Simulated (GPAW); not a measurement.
# LaCrGe3: which magnetic order is lowest, part 2 of 2

Aim: find out whether LaCrGe3 carries moments, and which collinear order costs least.

GPAW 26.7.0; PBE; plane waves with GPAW's PAW setups, scalar-relativistic.

So far. Step 2 (Start 1: ferro ++): After 19 cycles the largest moment stands at 1.56 μB.

**3. Run 2 (antiferro +-)**

Reversing part of the moments tests the sign of the couplings between them.

The input, order2.py:

```python
import json
import numpy as np
from ase import Atoms
from ase.parallel import paropen, parprint
from gpaw import GPAW

atoms = Atoms(['La', 'La', 'Cr', 'Cr', 'Ge', 'Ge', 'Ge', 'Ge', 'Ge', 'Ge'],
    cell=[[6.2004, 0.0, 0.0],
         [-3.1002, 5.36970391, 0.0],
         [0.0, 0.0, 5.766]],
    scaled_positions=[[0.33333333, 0.66666667, 0.75],
         [0.66666667, 0.33333333, 0.25],
         [0.0, 0.0, 0.0],
         [0.0, 0.0, 0.5],
         [0.19335, 0.3867, 0.25],
         [0.80665, 0.19335, 0.75],
         [0.6133, 0.80665, 0.25],
         [0.80665, 0.6133, 0.75],
         [0.19335, 0.80665, 0.25],
         [0.3867, 0.19335, 0.75]],
    pbc=True,
    magmoms=[0.0, 0.0, 2.5, -2.5, 0.0, 0.0, 0.0, 0.0, 0.0, 0.0])
atoms.calc = GPAW(mode={'name': 'pw', 'ecut': 700},
    xc='PBE',
    kpts={'size': (6, 6, 6), 'gamma': True},
    occupations={'name': 'fermi-dirac', 'width': 0.05},
    convergence={'density': 1e-05, 'energy': 1e-05},
    maxiter=200,
    symmetry={'tolerance': 1e-4},
    txt='order2.txt')
e = atoms.get_potential_energy(force_consistent=True)
res = {'free_energy': e, 'energy_sigma0': atoms.get_potential_energy(), 'fermi_energy': atoms.calc.get_fermi_level()}
res['moments'] = atoms.get_magnetic_moments().tolist()
res['total'] = atoms.get_magnetic_moment()
parprint('site moments (muB):', np.round(res['moments'], 3))
parprint(f"total moment: {res['total']:.3f} muB")
parprint(f'free energy: {e:.6f} eV')
atoms.calc.write('order2.gpw')
with paropen('results.json', 'w') as f:
    json.dump(res, f)
```

Run with:

```bash
OMP_NUM_THREADS=1 mpirun -n 4 gpaw python order2.py > order2.log
```

Numbers of over 12 decimals in the logs are rounded to 6 here.

The log of the run:

```text
site moments (muB): [ 0.     0.     1.756 -1.756 -0.    -0.    -0.    -0.    -0.    -0.   ]
total moment: 0.000 muB
free energy: -59.871579 eV

--- order2.txt ---
Input parameters:
  mode=PW(ecut=700),
  convergence={'density': 1e-05, 'energy': 1e-05},
  kpts=MonkhorstPack(size=(6, 6, 6), gamma=True),
  maxiter=200,
  occupations=Occupations(name='fermi-dirac', width=0.05),
  symmetry=Symmetry(tolerance=0.0001),
  xc=XC(name='PBE')

Diagonalizing LCAO Hamiltonian
Converting LCAO to pw mode

             La     Ge

               Ge     Ge
          Ge    Ge
          CrGe
                   La

          Cr

Atoms  # Å, Bohr magnetons
|   | symbol |         x |        y |        z |    initial magnetic moments |
|---|--------|-----------|----------|----------|-----------------------------|
| 0 |     La | -0.000000 | 3.579803 | 4.324500 | ( 0.0000,  0.0000,  0.0000) |
| 1 |     La |  3.100200 | 1.789901 | 1.441500 | ( 0.0000,  0.0000,  0.0000) |
| 2 |     Cr |  0.000000 | 0.000000 | 0.000000 | ( 0.0000,  0.0000,  2.5000) |
| 3 |     Cr |  0.000000 | 0.000000 | 2.883000 | ( 0.0000,  0.0000, -2.5000) |
| 4 |     Ge | -0.000000 | 2.076465 | 1.441500 | ( 0.0000,  0.0000,  0.0000) |
| 5 |     Ge |  4.402129 | 1.038232 | 4.324500 | ( 0.0000,  0.0000,  0.0000) |
| 6 |     Ge |  1.301929 | 4.331472 | 1.441500 | ( 0.0000,  0.0000,  0.0000) |
| 7 |     Ge |  3.100200 | 3.293239 | 4.324500 | ( 0.0000,  0.0000,  0.0000) |
| 8 |     Ge | -1.301929 | 4.331472 | 1.441500 | ( 0.0000,  0.0000,  0.0000) |
| 9 |     Ge |  1.798271 | 1.038232 | 4.324500 | ( 0.0000,  0.0000,  0.0000) |

Unit cell  # Å
| periodic |         x |        y |        z |  lengths |     angles |
|----------|-----------|----------|----------|----------|------------|
|      yes |  6.200400 | 0.000000 | 0.000000 | 6.200400 |  90.000000 |
|      yes | -3.100200 | 5.369704 | 0.000000 | 6.200400 |  90.000000 |
|      yes |  0.000000 | 0.000000 | 5.766000 | 5.766000 | 120.000000 |

Number of symmetries: 12

BZ-sampling:
  Number of BZ points: 216
  Number of IBZ points: 34

  Monkhorst-Pack size: [6, 6, 6]
  Monkhorst-Pack shift: [0.083333, 0.083333, 0.083333]

Plane wave coefficients: 8137
Cutoff: 700.0 eV

Spin-components: 2 (collinear spins)
Bands:           39
Projectors:      58
Spin-degeneracy: 1
Datatype:        complex128

Parallelization:
  kpt:    4
  domain: 1
  band:   1

Density:
  Valence electrons: 58.0
  Components: 2
  Grid points: [40 40 36]
  Charge: 0.0  # |e|

Potential:
  Grid points: [40 40 36]

[... setups left out ...]
Reference energy: -861976.827457  # eV

eigensolver:
  PPCG
  Converge bands: occupied
  niter=2

density mixing:
  MSR1-Mixer
  Pratt-step length: 0.05
  Maximum mixing coefficient: 0.75
  Old densities: 10
  SVD Regularization: 0.005
  Good broyden scale: 1.0
  Trust region scale: 1.0
  Backstep threshold: 4.0
  History deletion threshold: 6.0
  Fourier metric: weight=20.0, sigma=0.015

occupation numbers:
  Fermi-Dirac:
    width: 0.0500  # eV

poisson solver:
  ecut: 5600.0  # eV

xc functional:
  name: PBE with 2 nearest neighbor stencil

convergence criteria:
- Maximum integral of absolute [dens]ity change: 1e-05 electrons / valence electron
- Maximum [total energy] change in last 3 cyles: 1e-05 eV / valence electron
- Maximum integral of absolute [eigenst]ate change: 4e-08 eV^2 / valence electron
maximum number of iterations: 200

SCF iterations
|iter     |      energy | eigst |  dens |  magmom |
|---------|-------------|-------|-------|---------|
|iter:   1|       0s |  -65.487090 | +0.61 |       |  +0.0000|
|iter:   2|      11s |  -60.259714 | -0.25 | -0.70 |  +0.0000|
|iter:   3|      22s |  -59.919528 | -0.72 | -1.03 |  +0.0000|
|iter:   4|      32s |  -59.809993 | -1.18 | -1.16 |  +0.0000|
|iter:   5|      43s |  -59.797552 | -1.24 | -1.31 |  +0.0000|
|iter:   6|      54s |  -59.821496 | -1.99 | -1.53 |  -0.0000|
|iter:   7|      65s |  -59.836450 | -1.86 | -1.73 |  +0.0000|
|iter:   8|      76s |  -59.839075 | -2.68 | -2.24 |  -0.0000|
|iter:   9|      87s |  -59.842421 | -2.99 | -2.44 |  +0.0001|
|iter:  10|      98s |  -59.859542 | -2.62 | -2.76 |  -0.0021|
|iter:  11|     109s |  -59.843222 | -2.73 | -2.07 |  +0.0001|
|iter:  12|     120s |  -59.843505 | -3.30 | -2.94 |  -0.0005|
|iter:  13|     131s |  -59.843907 | -3.96 | -2.91 |  -0.0014|
|iter:  14|     141s |  -59.844006c| -4.37 | -3.24 |  -0.0017|
|iter:  15|     152s |  -59.844061c| -4.71 | -3.54 |  -0.0019|
|iter:  16|     163s |  -59.844088c| -5.10 | -3.83 |  -0.0021|
|iter:  17|     174s |  -59.844092c| -5.64 | -4.18 |  -0.0023|
|iter:  18|     185s |  -59.844094c| -6.13 | -4.30 |  -0.0025|
|iter:  19|     196s |  -59.844095c| -6.52 | -4.73 |  -0.0028|
|iter:  20|     207s |  -59.844095c| -7.01 | -4.95 |  -0.0031|
|iter:  21|     218s |  -59.844096c| -7.19 | -5.03c|  -0.0040|
|iter:  22|     228s |  -59.844097c| -6.69 | -4.83 |  -0.0067|
|iter:  23|     238s |  -59.844096c| -7.17 | -4.54 |  -0.0075|
|iter:  24|     245s |  -59.844096c| -7.73c| -4.65 |  -0.0067|
|iter:  25|     256s |  -59.844095c| -6.74 | -4.74 |  -0.0040|
|iter:  26|     267s |  -59.844095c| -6.69 | -4.90 |  -0.0015|
|iter:  27|     278s |  -59.844095c| -7.11 | -5.22c|  -0.0002|
|iter:  28|     284s |  -59.844095c| -7.92c| -5.60c|  +0.0000|

Converged in 28 steps
Energy contributions relative to reference atoms: (reference = -861976.827457)

Energy contributions:
  Kinetic:          78.943701
  Coulomb:         -71.219750
  Zero:             -0.863421
  External:          0.000000
  Xc:              -66.677139
  Entropy:          -0.054969
  Spinorbit:         0.000000
  ----------------------------
  Free energy:     -59.871579
  Extrapolated:    -59.844095

dipole moment: (-15.059099, -26.083125, -14.003492)  # |e|*Ang

Total magnetic moment: (0.000000, 0.000000, 0.000018)

Local magnetic moments
|        x |        y |         z |
|----------|----------|-----------|
| 0.000000 | 0.000000 |  0.000003 |  # La   0
| 0.000000 | 0.000000 |  0.000003 |  # La   1
| 0.000000 | 0.000000 |  1.755834 |  # Cr   2
| 0.000000 | 0.000000 | -1.755838 |  # Cr   3
| 0.000000 | 0.000000 | -0.000000 |  # Ge   4
| 0.000000 | 0.000000 | -0.000000 |  # Ge   5
| 0.000000 | 0.000000 | -0.000000 |  # Ge   6
| 0.000000 | 0.000000 | -0.000000 |  # Ge   7
| 0.000000 | 0.000000 | -0.000000 |  # Ge   8
| 0.000000 | 0.000000 | -0.000000 |  # Ge   9

Fermi level: 10.113
Eigenvalues  # (at kpt = [0.000, 0.000, 0.000])
| band index |      eig [eV] | occ [0-1] |      eig [eV] | occ [0-1] |
|------------|---------------|-----------|---------------|-----------|
|          0 |       -22.614 |     1.000 |       -22.614 |     1.000 |
|        ... |               |           |               |           |
|         22 |         8.250 |     1.000 |         8.250 |     1.000 |
|         23 |         8.289 |     1.000 |         8.289 |     1.000 |
|         24 |         8.289 |     1.000 |         8.289 |     1.000 |
|         25 |         8.564 |     1.000 |         8.564 |     1.000 |
|         26 |         9.341 |     1.000 |         9.341 |     1.000 |
|         27 |         9.341 |     1.000 |         9.341 |     1.000 |
|         28 |        10.098 |     0.572 |        10.098 |     0.572 |
|         29 |        10.098 |     0.572 |        10.098 |     0.572 |
|         30 |        10.317 |     0.017 |        10.317 |     0.017 |
|         31 |        10.932 |     0.000 |        10.932 |     0.000 |
|         32 |        10.932 |     0.000 |        10.932 |     0.000 |
|         33 |        11.153 |     0.000 |        11.153 |     0.000 |
|         34 |        11.441 |     0.000 |        11.441 |     0.000 |
|         35 |        11.671 |     0.000 |        11.671 |     0.000 |
|         36 |        11.672 |     0.000 |        11.672 |     0.000 |
|         37 |        11.883 |     0.000 |        11.883 |     0.000 |
|         38 |        12.023 |     0.000 |        12.023 |     0.000 |

No gap
No difference between direct/indirect transitions
```

Wall time 5.1 min (4 MPI ranks of Arm Neoverse V1, shared host); peak memory 1.8 GiB; 20 min of CPU time.

Spin moment in the augmentation sphere by atom:

```csv
atom,spin moment in the augmentation sphere (μB)
La1,0.00
La2,0.00
Cr3,1.76
Cr4,-1.76
Ge5,0.00
Ge6,0.00
Ge7,0.00
Ge8,0.00
Ge9,0.00
Ge10,0.00
```

Read from the output:

- magnetization: 0 μB
- final state: antiferromagnetic

It lies 88.0 meV a seeded atom over the first start, and its largest moment is 1.76 μB against 1.56 μB.

**4. Order 3, typed as no spin polarisation**

A run without seeds gives the energy of the state without moments.

nospin.py is the script of step 3 with these lines changed:

```diff
@@ -20,4 +20,3 @@
          [0.3867, 0.19335, 0.75]],
-    pbc=True,
-    magmoms=[0.0, 0.0, 2.5, -2.5, 0.0, 0.0, 0.0, 0.0, 0.0, 0.0])
+    pbc=True)
 atoms.calc = GPAW(mode={'name': 'pw', 'ecut': 700},
@@ -29,11 +28,7 @@
     symmetry={'tolerance': 1e-4},
-    txt='order2.txt')
+    txt='nospin.txt')
 e = atoms.get_potential_energy(force_consistent=True)
 res = {'free_energy': e, 'energy_sigma0': atoms.get_potential_energy(), 'fermi_energy': atoms.calc.get_fermi_level()}
-res['moments'] = atoms.get_magnetic_moments().tolist()
-res['total'] = atoms.get_magnetic_moment()
-parprint('site moments (muB):', np.round(res['moments'], 3))
-parprint(f"total moment: {res['total']:.3f} muB")
 parprint(f'free energy: {e:.6f} eV')
-atoms.calc.write('order2.gpw')
+atoms.calc.write('nospin.gpw')
 with paropen('results.json', 'w') as f:
```

Run with:

```bash
OMP_NUM_THREADS=1 mpirun -n 4 gpaw python nospin.py > nospin.log
```

The log of the run:

```text
free energy: -59.631261 eV

--- nospin.txt ---
Input parameters:
  mode=PW(ecut=700),
  convergence={'density': 1e-05, 'energy': 1e-05},
  kpts=MonkhorstPack(size=(6, 6, 6), gamma=True),
  maxiter=200,
  occupations=Occupations(name='fermi-dirac', width=0.05),
  symmetry=Symmetry(tolerance=0.0001),
  xc=XC(name='PBE')

Diagonalizing LCAO Hamiltonian
Converting LCAO to pw mode

             La     Ge

[...]
|        ... |               |           |
|         20 |         7.672 |     2.000 |
|         21 |         8.250 |     2.000 |
|         22 |         8.250 |     2.000 |
|         23 |         8.282 |     2.000 |
[...]
|         33 |        11.107 |     0.000 |
|         34 |        11.141 |     0.000 |
|         35 |        11.375 |     0.000 |
|        ... |               |           |
|         38 |        11.988 |     0.000 |

No gap
No difference between direct/indirect transitions

[key lines of the parts left out:]
Free energy:     -59.631261
Converged in 20 steps
dipole moment: (-15.125566, -26.198250, -14.065306)  # |e|*Ang
Fermi level: 9.974
```

Elapsed: 2 min, on 4 MPI ranks; peak memory 1.5 GiB.

This step gave:

| Item | Value |
| --- | --- |
| final state | non-magnetic (no spin polarisation) |

It lies 208 meV a seeded atom over the first start.

**5. Energies of the orders**

These are free energies at a smearing of 0.05 eV, so its entropy term is in the differences. They are divided by the number of seeded atoms, so that cells of unlike size compare.

Orders:

```csv
start,final state,typed order kept,energy over the lowest (meV a seeded atom),largest site moment (μB),net moment (μB a primitive cell),mesh matched,CPU time (s)
ferro ++,ferromagnetic,yes,0,1.562,2.74,yes,909.1
antiferro +-,antiferromagnetic,yes,88.04,1.756,0,yes,1222
no spin polarisation,non-magnetic,-,208.2,0,0,yes,487.3
```

**6. What came out**

```yaml
lowest_state_found: ferromagnetic (typed ferro ++)
largest_site_moment: 1.56 μB
next_state: antiferromagnetic, 88.0 meV a seeded atom higher
energy_gained_by_spin_polarisation: 208 meV a seeded atom
```

In words: The lowest state found is ferromagnetic, reached from the start ferro ++, with moments up to 1.56 μB. The next state costs 88 meV a seeded atom. Only 3 starts are shown; other collinear patterns, canted and longer-period orders are not. Computed site moments are spin alone, inside the augmentation sphere; measured ones also hold the orbital part and what lies outside the sphere, and fluctuations can lower them.

Comparison with the measured values:

```
        quantity  measured             PBE
moment (Cr) (μB)      1.22  1.56 (+28.0 %)
```

Measured values from arxiv:1906.00249 (2019).

**Verdict.** The moment is off by +28.0 %. No cell relaxation is part of this session.

[Logs and program files are shortened in this print: banners, set-up blocks, solver, clock and traceback lines can be left out without a mark of their own.]

[Logs are printed without paths, hosts, clocks, repeated set-up lines and the standing remarks that a program may print on its own settings, such as how far it seeks lower states.]

[Hosts, paths, dates, database ids (printed as entryN), source tags and the programs' standing remarks are cut or masked in the printed files.]

[Where a cell is said to come from a database of computed structures, the database is the Materials Project.]
